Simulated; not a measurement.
**NaVF3: parallel and opposed starts**

Does NaVF3 prefer parallel or opposed moments?

Method: PBEsol with U = 2.56 eV on V d; plane-wave spin-polarised DFT, collinear, default PAW files, self-consistent single point.

### Step 1. The starting structure

Symmetry: Pm-3m, No. 221, cubic system. The conventional cell has a = 4.168 Å, b = 4.168 Å, c = 4.168 Å, α = 90.00°, β = 90.00°, γ = 90.00°. Na has 12 F at 2.95 Å nearest. Nearest to V lie 6 F at 2.08 Å. F has 2 V at 2.08 Å nearest. Farther neighbours and most contacts between anions are not listed.

### Step 2. Order 1, typed as ferro +

The first start has every moment pointing the same way.

The input, input.yaml:

```yaml
crystal:
  lattice:
    - [4.167837, 0.0, 0.0]
    - [0.0, 4.167837, 0.0]
    - [0.0, 0.0, 4.167837]
  atoms:
    - { symbol: Na, position: [0.0, 0.0, 0.0] }
    - { symbol: V, position: [0.5, 0.5, 0.5], spin: 2.0 }
    - { symbol: F, position: [0.0, 0.5, 0.5] }
    - { symbol: F, position: [0.5, 0.0, 0.5] }
    - { symbol: F, position: [0.5, 0.5, 0.0] }
magnetization:
  spin_polarized: true
kpoints:
  mp_grid: { grid: [8, 8, 8] }
hamiltonian:
  xc: pbesol
  hubbard:
    sites: [{ species: V, l: d, u_eff: 2.56 }]
    projectors: ortho-atomic
scf:
  occupations: { method: fermi_dirac, width: 0.1 }
checkpoint:
  write: ground.run
  compress: false
  write_wavefunctions: false
  write_every: 100000
```

Run with:

```bash
$ dft run input.yaml --threads 4 --pin off --max-ram 8192MiB --backend cpu --events-out ev --progress --plain --runs-dir out
```

Numbers of over 12 decimals in the logs are rounded to 6 here.

The program printed:

```text
Engine: dft, aarch64-unknown-linux-gnu
Pseudopotentials: kind: paw
Pseudopotential: Na, paw, valence charge 9, recommended cutoff 420 eV (normal), Na.paw
Pseudopotential: V, paw, valence charge 13, recommended cutoff 420 eV (normal), V.paw
Pseudopotential: F, paw, valence charge 7, recommended cutoff 420 eV (normal), F.paw
Functional definition: PBEsol
  exchange = pbesol_x
  correlation = pbesol_c
Crystal: 5 atoms, lattice volume = 72.399 Å³
Basis set: ecut = 420 eV, 1365 PW (Γ)
Bands: 28, of which v1, the nominal top of the filled ones, is band 22 counted from 1 (21 counted from 0)
Symmetry: 48 space group operations
Space group: Pm-3m (ITA 221), of the structure as read, at distance tolerance 4.2e-5 Å
Magnetic group: BNS 221.92 (UNI 1594), of the structure as read, at distance tolerance 4.2e-5 Å
k-points: 35 of 512
Non-local potential: Na, projectors of the file, l = 0: 3, l = 1: 2, l = 2: 1
Non-local potential: V, projectors of the file, l = 0: 3, l = 1: 2, l = 2: 3, l = 3: 1
Non-local potential: F, projectors of the file, l = 0: 2, l = 1: 2, l = 2: 1
PAW form: soft (Blöchl's): semilocal exchange-correlation on the pseudo side does not see the compensation charge
PAW frozen core: Na, regenerated for the run's functional, and the local potential with it (the file was generated under x = pbe(κ = 0.804, μ = 0.219515), c = pbe(β = 0.066725))
PAW frozen core: V, regenerated for the run's functional, and the local potential with it (the file was generated under x = pbe(κ = 0.804, μ = 0.219515), c = pbe(β = 0.066725))
PAW frozen core: F, regenerated for the run's functional, and the local potential with it (the file was generated under x = pbe(κ = 0.804, μ = 0.219515), c = pbe(β = 0.066725))
PAW one-centre angular grid: Na, 110 points (default); XC on 64 Gauss nodes
PAW one-centre angular grid: V, 590 points (default); XC on 64 Gauss nodes
PAW one-centre angular grid: F, 110 points (default); XC on 64 Gauss nodes
Initial density: superposition of atomic densities (chi_scale 0.1, normalization cell, long waves kept (reshape's long-wave potential 0.02 eV rms))
Starting moments: Σ|m| = 2 μB on 1 of 5 sites
Initial wavefunctions: pseudopotential atomic-orbital guess
Functional: x = pbesol(κ = 0.804, μ = 0.123457), c = pbesol(β = 0.046)
SCF iter   1: F=—  HF=-6775.288592 eV  |F-HF|=—  |Δ(HF+E_count)|=         —  Δρ=2.09e-1 (↑2.09e-1 ↓1.47e-1)  dr2=9.15e1  dr2_m=1.61e0  M=3.293 μB ∫|m|=3.461 μB  β_m=1.00  ethr=3.10e-3  ⟨swp⟩=5.3  Hψ=7294  notcnv=0
preconditioner: auto → Kerker (q_TF=auto, 2.501 Å⁻¹)  [metal: Δε(μ)=0.007 eV  Ē_g=10.293 eV  σ=0.100 eV  W_gap=0.02  n_scr=18 (ndim 8)  ℏωp=22.7 eV  f_vac=0.013  D(μ)=5.08/eV (n_scr^D=56)]
spin=Collinear: Kerker preconditioning applied to the charge; magnetization (m = ρ↑ − ρ↓) channel mixes plain (no charge-response kernel on spin).
SCF iter   2: F=—  HF=-6764.741043 eV  |F-HF|=—  |Δ(HF+E_count)|=    1.05e1  Δρ=4.38e-2 (↑4.38e-2 ↓3.01e-2)  dr2=2.30e0  dr2_m=2.15e-1  M=3.000 μB ∫|m|=3.103 μB  β_m=1.00  ethr=3.10e-3  ⟨swp⟩=3.8  Hψ=5161  notcnv=0  defer=9
SCF iter   3: F=—  HF=-6765.153098 eV  |F-HF|=—  |Δ(HF+E_count)|=   4.12e-1  Δρ=2.75e-2 (↑2.75e-2 ↓2.07e-2)  dr2=1.29e0  dr2_m=2.32e-2  M=2.999 μB ∫|m|=3.096 μB  β_m=1.00  ethr=3.10e-3  ⟨swp⟩=2.1  Hψ=2934  notcnv=0  defer=28
SCF iter   4: F=—  HF=-6765.161026 eV  |F-HF|=—  |Δ(HF+E_count)|=   7.93e-3  Δρ=9.23e-3 (↑9.23e-3 ↓8.76e-3)  dr2=1.42e-1  dr2_m=2.21e-3  M=2.995 μB ∫|m|=3.074 μB  β_m=0.30  ethr=2.99e-3  ⟨swp⟩=2.5  Hψ=4179  notcnv=0  defer=30
Mixer restart at iter 4: flushing history
spin-set hold released at iteration 4 (site moments contracting): the magnetisation degrees of freedom join the quasi-Newton model from the next iteration; the mixer history was flushed
SCF iter   5: F=—  HF=-6765.331831 eV  |F-HF|=—  |Δ(HF+E_count)|=   1.71e-1  Δρ=6.46e-3 (↑6.46e-3 ↓5.50e-3)  dr2=7.76e-2  dr2_m=2.09e-3  M=2.997 μB ∫|m|=3.067 μB  β_m=0.62  ethr=3.29e-4  ⟨swp⟩=2.0  Hψ=2338  notcnv=0  defer=32
SCF iter   6: F=—  HF=-6765.531811 eV  |F-HF|=—  |Δ(HF+E_count)|=   2.00e-1  Δρ=2.42e-3 (↑2.27e-3 ↓2.42e-3)  dr2=1.70e-2  dr2_m=7.60e-5  M=3.000 μB ∫|m|=3.056 μB  β_m=0.65  ethr=1.80e-4  ⟨swp⟩=2.0  Hψ=3790  notcnv=0  defer=34
SCF iter   7: F=—  HF=-6765.536434 eV  |F-HF|=—  |Δ(HF+E_count)|=   4.62e-3  Δρ=1.10e-3 (↑1.10e-3 ↓1.07e-3)  dr2=4.88e-3  dr2_m=1.55e-5  M=3.000 μB ∫|m|=3.053 μB  β_m=0.83  ethr=3.96e-5  ⟨swp⟩=1.6  Hψ=2674  notcnv=0  defer=35
SCF iter   8: F=—  HF=-6765.539542 eV  |F-HF|=—  |Δ(HF+E_count)|=   3.11e-3  Δρ=4.08e-4 (↑4.06e-4 ↓4.08e-4)  dr2=4.92e-4  dr2_m=9.83e-7  M=3.000 μB ∫|m|=3.052 μB  β_m=0.81  ethr=1.14e-5  ⟨swp⟩=2.4  Hψ=3143  notcnv=0  defer=39
SCF iter   9: F=—  HF=-6765.539888 eV  |F-HF|=—  |Δ(HF+E_count)|=   3.46e-4  Δρ=8.51e-5 (↑7.85e-5 ↓8.51e-5)  dr2=1.55e-5  dr2_m=9.87e-7  M=3.000 μB ∫|m|=3.052 μB  β_m=0.90  ethr=1.14e-6  ⟨swp⟩=2.0  Hψ=3226  notcnv=0  defer=39
SCF iter  10: F=—  HF=-6765.539939 eV  |F-HF|=—  |Δ(HF+E_count)|=   5.11e-5  Δρ=4.50e-5 (↑4.50e-5 ↓2.44e-5)  dr2=2.46e-6  dr2_m=1.83e-7  M=3.000 μB ∫|m|=3.052 μB  β_m=0.95  ethr=3.61e-8  ⟨swp⟩=2.0  Hψ=3422  notcnv=0  defer=40
SCF iter  11: F=—  HF=-6765.539944 eV  |F-HF|=—  |Δ(HF+E_count)|=   4.97e-6  Δρ=2.00e-5 (↑2.00e-5 ↓1.25e-5)  dr2=4.79e-7  dr2_m=4.30e-8  M=3.000 μB ∫|m|=3.052 μB  β_m=0.86  ethr=5.73e-9  ⟨swp⟩=2.0  Hψ=3381  notcnv=0  defer=40
SCF iter  12: F=—  HF=-6765.539945 eV  |F-HF|=—  |Δ(HF+E_count)|=   4.87e-7  Δρ=6.53e-6 (↑6.53e-6 ↓4.54e-6)  dr2=1.01e-7  dr2_m=5.16e-9  M=3.000 μB ∫|m|=3.052 μB  β_m=0.93  ethr=2.33e-10  ⟨swp⟩=2.9  Hψ=3919  notcnv=0
SCF iter  13: F=-6765.539945 eV  HF=-6765.539945 eV  |F-HF|=3.35e-9  |Δ(HF+E_count)|=   1.13e-7  Δρ=2.93e-6 (↑2.93e-6 ↓2.07e-6)  dr2=3.43e-8  dr2_m=5.61e-10  M=3.000 μB ∫|m|=3.052 μB  ethr=2.33e-10  ⟨swp⟩=2.0  Hψ=3748  notcnv=0
SCF 1 converged in 13 iterations: F = -6765.539945 eV  dr2 = 3.43e-8
  greatest PAW one-centre occupation: 1.000 electrons in one spin orbital (limit 2), on the V atom at site 1 (counted from 0), in its partial waves of l = 1
SCF converged after 13 iterations
Magnetization: 2.9998 μB (22.9999 up, 20.0001 down)
Absolute magnetization: 3.0552 μB (∫|ρ↑−ρ↓|, with the PAW one-centre terms)
Spin contamination: 0.0042 ħ² per cell (⟨S²⟩ above its minimum at these occupations)
Per-site moments (μB) at R_I (Å): [(0.00215378, 1.215681), (2.241572, 0.859616), (0.021748, 0.859616), (0.021748, 0.859616), (0.021748, 0.859616)]
Free energy (F): -6765.539945 eV
Harris-Foulkes:  -6765.539945 eV  (|F-HF|=3.35e-9)
Internal energy: -6765.538682 eV  (E = F + TS)
E sigma→0 (E₀):  -6765.539314 eV
Entropy (-TS):   -0.001263 eV (-0.253 meV/atom)
Fermi energy:    6.614937 eV
--- Per-component energies (eV) ---
  E_band       = -594.237921
  E_kinetic    = 1071.858264
  E_local      = -4543.582239  (includes V_loc(G=0)·N_el)
  E_nonlocal   = 300.914941
  E_hartree    = 1767.407770
  E_xc         = -400.753430
  E_vxc        = -514.626875  (∫ρ·V_xc dr)
  E_hubbard    = 0.633122  (on-site DFT+U / exact-exchange correction)
  E_vhub       = -3.246800  (the Hubbard potential's part of the band-sum identity)
  E_paw        = -1925.642912  (= ΣΔE_a)
  E_vpaw       = -440.369028  (= ΣTr[D̂ρ^β])
  E_aug_tail   = 0.006547  (compensation charges beyond the density's cutoff)
  E_ewald      = -3036.712445
  E_core_change = 0.331701  (= ΣΔE_core)
  E_smearing   = -0.001263  (= −TS)
  E_closure    = 0.000000  (closes the sum)
  Σ components = -6765.539945   (vs F -6765.539945, Δ=0.00e0)
Occupation matrices written to <dir>
```

The job ended after 2.5 s (4 threads of Arm Neoverse V2, shared host; peak memory 0.44 GiB; 9.3 s of CPU time).

Site moment by atom:

```csv
atom,site moment (μB)
Na1,0.00
V2,2.24
F3,0.02
F4,0.02
F5,0.02
```

The run ends ferromagnetic, with moments up to 2.24 μB.

### Step 3. Run 2 (antiferro q=(1/2,1/2,1/2) +−)

Wavevectors q are in fractions of the reciprocal vectors of the first cell as typed.

Now an order with opposed moments, at the same cutoff and smearing.

To compare like with like, the orbital state of the lowest run so far is carried over.

This order needs a doubled cell of 10 atoms.

The input, input.yaml:

```yaml
crystal:
  lattice:
    - [8.335674, 0.0, 0.0]
    - [4.167837, 4.167837, 0.0]
    - [4.167837, 0.0, 4.167837]
  atoms:
    - { symbol: Na, position: [0.0, 0.0, 0.0] }
    - { symbol: Na, position: [0.5, 0.0, 0.0] }
    - { symbol: V, position: [0.75, 0.5, 0.5], spin: 2.0 }
    - { symbol: V, position: [0.25, 0.5, 0.5], spin: -2.0 }
    - { symbol: F, position: [0.5, 0.5, 0.5] }
    - { symbol: F, position: [0.0, 0.5, 0.5] }
    - { symbol: F, position: [0.0, 0.0, 0.5] }
    - { symbol: F, position: [0.5, 0.0, 0.5] }
    - { symbol: F, position: [0.0, 0.5, 0.0] }
    - { symbol: F, position: [0.5, 0.5, 0.0] }
magnetization:
  spin_polarized: true
kpoints:
  mp_grid: { grid: [4, 8, 8] }
hamiltonian:
  xc: pbesol
  hubbard:
    occupation_matrices:
      a1_more:
        matrix:
          - [0.1149, 0.0, 0.0, 0.0, 0.0]
          - [0.0, 0.997, 0.0, 0.0, 0.0]
          - [0.0, 0.0, 0.997, 0.0, 0.0]
          - [0.0, 0.0, 0.0, 0.1149, 0.0]
          - [0.0, 0.0, 0.0, 0.0, 0.997]
      a1_less:
        matrix:
          - [0.0968, 0.0, 0.0, 0.0, 0.0]
          - [0.0, 0.0372, 0.0, 0.0, 0.0]
          - [0.0, 0.0, 0.0372, 0.0, 0.0]
          - [0.0, 0.0, 0.0, 0.0968, 0.0]
          - [0.0, 0.0, 0.0, 0.0, 0.0372]
    sites:
      - { site: 2, l: d, u_eff: 2.56, starting_ns: [{ spin: up, occupation_matrix: a1_more }, { spin: down, occupation_matrix: a1_less }] }
      - { site: 3, l: d, u_eff: 2.56, starting_ns: [{ spin: up, occupation_matrix: a1_less }, { spin: down, occupation_matrix: a1_more }] }
    projectors: ortho-atomic
scf:
  occupations: { method: fermi_dirac, width: 0.1 }
  lower_state_search: "off"
checkpoint:
  write: ground.run
  compress: false
  write_wavefunctions: false
  write_every: 100000
```

The program printed:

```text
[...]
Crystal: 10 atoms, lattice volume = 144.798 Å³
Basis set: ecut = 420 eV, 2741 PW (Γ)
Bands: 55, of which v1, the nominal top of the filled ones, is band 43 counted from 1 (42 counted from 0)
Symmetry: 48 space group operations
[...]
k-points: 19 of 256
[...]
Starting moments: Σ|m| = 4 μB on 2 of 10 sites
Starting magnetic order: antiferromagnet; a translation exchanges its spin sublattices: spin-degenerate at every k-point
[...]
SCF iter   1: F=—  HF=-13550.684035 eV  |F-HF|=—  |Δ(HF+E_count)|=         —  Δρ=1.59e-1 (↑1.59e-1 ↓1.59e-1)  dr2=1.42e2  dr2_m=1.56e0  M=0.000 μB ∫|m|=5.477 μB  β_m=1.00  ethr=3.10e-3  ⟨swp⟩=6.0  Hψ=3684  notcnv=0  defer=5
[...]
SCF iter   2: F=—  HF=-13532.183587 eV  |F-HF|=—  |Δ(HF+E_count)|=    1.85e1  Δρ=3.71e-2 (↑3.71e-2 ↓3.71e-2)  dr2=5.30e0  dr2_m=4.50e-1  M=0.000 μB ∫|m|=5.921 μB  β_m=1.00  ethr=3.10e-3  ⟨swp⟩=4.0  Hψ=2664  notcnv=0  defer=32
[...]
spin=Collinear: Resta preconditioning applied to the charge; magnetization (m = ρ↑ − ρ↓) channel mixes plain (no charge-response kernel on spin).
SCF iter   3: F=—  HF=-13531.501248 eV  |F-HF|=—  |Δ(HF+E_count)|=   6.82e-1  Δρ=2.21e-2 (↑2.21e-2 ↓2.21e-2)  dr2=2.52e0  dr2_m=3.36e-2  M=0.000 μB ∫|m|=6.007 μB  β_m=1.00  ethr=3.10e-3  ⟨swp⟩=2.1  Hψ=1480  notcnv=0  defer=49
[...]
SCF iter  12: F=-13531.148531 eV  HF=-13531.148531 eV  |F-HF|=2.08e-9  |Δ(HF+E_count)|=   8.37e-8  Δρ=1.87e-6 (↑1.87e-6 ↓1.87e-6)  dr2=1.50e-8  dr2_m=1.60e-9  M=0.000 μB ∫|m|=6.017 μB  ethr=1.16e-10  ⟨swp⟩=3.0  Hψ=2668  notcnv=0
SCF 1 converged in 12 iterations: F = -13531.148531 eV  dr2 = 1.50e-8
[...]
SCF converged after 12 iterations
Magnetization: 0.0000 μB (43.0000 up, 43.0000 down)
Absolute magnetization: 6.0095 μB (∫|ρ↑−ρ↓|, with the PAW one-centre terms)
[...]
Per-site moments (μB) at R_I (Å): [(-2.5622087752689936e-16, 1.215681), (2.5622087752689946e-16, 1.215681), (2.238055, 0.859616), (-2.238055, 0.859616), (-2.6958291073061128e-17, 0.859616), (5.044928706561896e-18, 0.859616), (2.677349434180706e-17, 0.859616), (-2.6773494341807045e-17, 0.859616), (-2.059143748278363e-17, 0.859616), (2.0591437482783658e-17, 0.859616)]
Free energy (F): -13531.148531 eV
[...]
Internal energy: -13531.147837 eV  (E = F + TS)
E sigma→0 (E₀):  -13531.148184 eV
Entropy (-TS):   -0.000694 eV (-0.069 meV/atom)
Fermi energy:    6.493054 eV
[...]
--- Specified on-site occupations, and those of the state reported ---
  electrons in the specified blocks: 7.0520 specified, 7.0664 found
  site 3 (l=d) ↑: largest change of an orbital's occupation 0.0034; electrons 0.3052 specified, 0.3111 found; spectral distance 0.0065
  site 2 (l=d) ↓: largest change of an orbital's occupation 0.0034; electrons 0.3052 specified, 0.3111 found; spectral distance 0.0065
[...]
Occupation matrices written to <dir>
```

It took 2.9 s on 4 threads; peak memory 0.68 GiB.

Site moment by atom:

```csv
atom,site moment (μB)
Na1,0.00
Na2,0.00
V3,2.24
V4,-2.24
F5,0.00
F6,0.00
F7,0.00
F8,0.00
F9,0.00
F10,0.00
```

The run ends antiferromagnetic, with moments up to 2.24 μB, 6.86 meV an atom below the first run in free energy.

### Step 4. Order 3, typed as antiferro q=(0,0,1/2) +−

A self-consistent run from these starting moments shows which magnetic state they lead to.

The shells start from the occupation matrices of the lowest run so far, in the hope that the orders share one orbital state.

This order needs a doubled cell of 10 atoms.

This run holds the same structure in another cell (a 8.336 → 4.168 Å, b 5.894 → 4.168 Å, c 5.894 → 8.336 Å, α 60.0 → 90.0°, β 45.0 → 90.0°, γ 45.0 → 90.0°).

The input, input.yaml:

```yaml
crystal:
  lattice:
    - [4.167837, 0.0, 0.0]
    - [0.0, 4.167837, 0.0]
    - [0.0, 0.0, 8.335674]
  atoms:
    - { symbol: Na, position: [0.0, 0.0, 0.0] }
    - { symbol: Na, position: [0.0, 0.0, 0.5] }
    - { symbol: V, position: [0.5, 0.5, 0.25], spin: 2.0 }
    - { symbol: V, position: [0.5, 0.5, 0.75], spin: -2.0 }
    - { symbol: F, position: [0.0, 0.5, 0.25] }
    - { symbol: F, position: [0.0, 0.5, 0.75] }
    - { symbol: F, position: [0.5, 0.0, 0.25] }
    - { symbol: F, position: [0.5, 0.0, 0.75] }
    - { symbol: F, position: [0.5, 0.5, 0.0] }
    - { symbol: F, position: [0.5, 0.5, 0.5] }
magnetization:
  spin_polarized: true
kpoints:
  mp_grid: { grid: [8, 8, 4] }
hamiltonian:
  xc: pbesol
  hubbard:
    occupation_matrices:
      a1_more:
        matrix:
          - [0.1173, 0.0, 0.0, 0.0, 0.0]
          - [0.0, 0.9959, 0.0, 0.0, 0.0]
          - [0.0, 0.0, 0.9959, 0.0, 0.0]
          - [0.0, 0.0, 0.0, 0.1173, 0.0]
          - [0.0, 0.0, 0.0, 0.0, 0.9959]
      a1_less:
        matrix:
          - [0.0947, 0.0, 0.0, 0.0, 0.0]
          - [0.0, 0.0406, 0.0, 0.0, 0.0]
          - [0.0, 0.0, 0.0406, 0.0, 0.0]
          - [0.0, 0.0, 0.0, 0.0947, 0.0]
          - [0.0, 0.0, 0.0, 0.0, 0.0406]
    sites:
      - { site: 2, l: d, u_eff: 2.56, starting_ns: [{ spin: up, occupation_matrix: a1_more }, { spin: down, occupation_matrix: a1_less }] }
      - { site: 3, l: d, u_eff: 2.56, starting_ns: [{ spin: up, occupation_matrix: a1_less }, { spin: down, occupation_matrix: a1_more }] }
    projectors: ortho-atomic
scf:
  occupations: { method: fermi_dirac, width: 0.1 }
  lower_state_search: "off"
checkpoint:
  write: ground.run
  compress: false
  write_wavefunctions: false
  write_every: 100000
```

The program printed:

```text
[...]
Crystal: 10 atoms, lattice volume = 144.798 Å³
Basis set: ecut = 420 eV, 2787 PW (Γ)
Bands: 55, of which v1, the nominal top of the filled ones, is band 43 counted from 1 (42 counted from 0)
Symmetry: 16 space group operations
[...]
k-points: 45 of 256
[...]
Starting moments: Σ|m| = 4 μB on 2 of 10 sites
[...]
Free energy (F): -13531.102381 eV
[...]
Internal energy: -13531.100713 eV  (E = F + TS)
E sigma→0 (E₀):  -13531.101547 eV
Entropy (-TS):   -0.001669 eV (-0.167 meV/atom)
Fermi energy:    6.603273 eV
[...]
--- Specified on-site occupations, and those of the state reported ---
  electrons in the specified blocks: 7.0670 specified, 7.0568 found
[...]
Occupation matrices written to <dir>
[key lines of the parts left out:]
SCF converged after 12 iterations
Magnetization: 0.0000 μB (43.0000 up, 43.0000 down)
```

Run time: 7.3 s. Hardware: 4 threads; peak memory 0.89 GiB.

Site moment by atom:

```csv
atom,site moment (μB)
Na1,0.00
Na2,0.00
V3,2.24
V4,-2.24
F5,0.02
F6,-0.02
F7,0.02
F8,-0.02
F9,0.00
F10,0.00
```

The run ends antiferromagnetic, with moments up to 2.24 μB, 2.25 meV an atom below the first run in free energy.

(Part 1 of 2 ends here.)

[Logs and program files are shortened in this print: banners, set-up blocks, solver, clock and traceback lines can be left out without a mark of their own.]

[Logs are printed without paths, hosts, clocks, repeated set-up lines and the standing remarks that a program may print on its own settings, such as how far it seeks lower states.]

[Hosts, paths, dates, database ids (printed as entryN), source tags and the programs' standing remarks are cut or masked in the printed files.]

[Where a cell is said to come from a database of computed structures, the database is the Materials Project.]
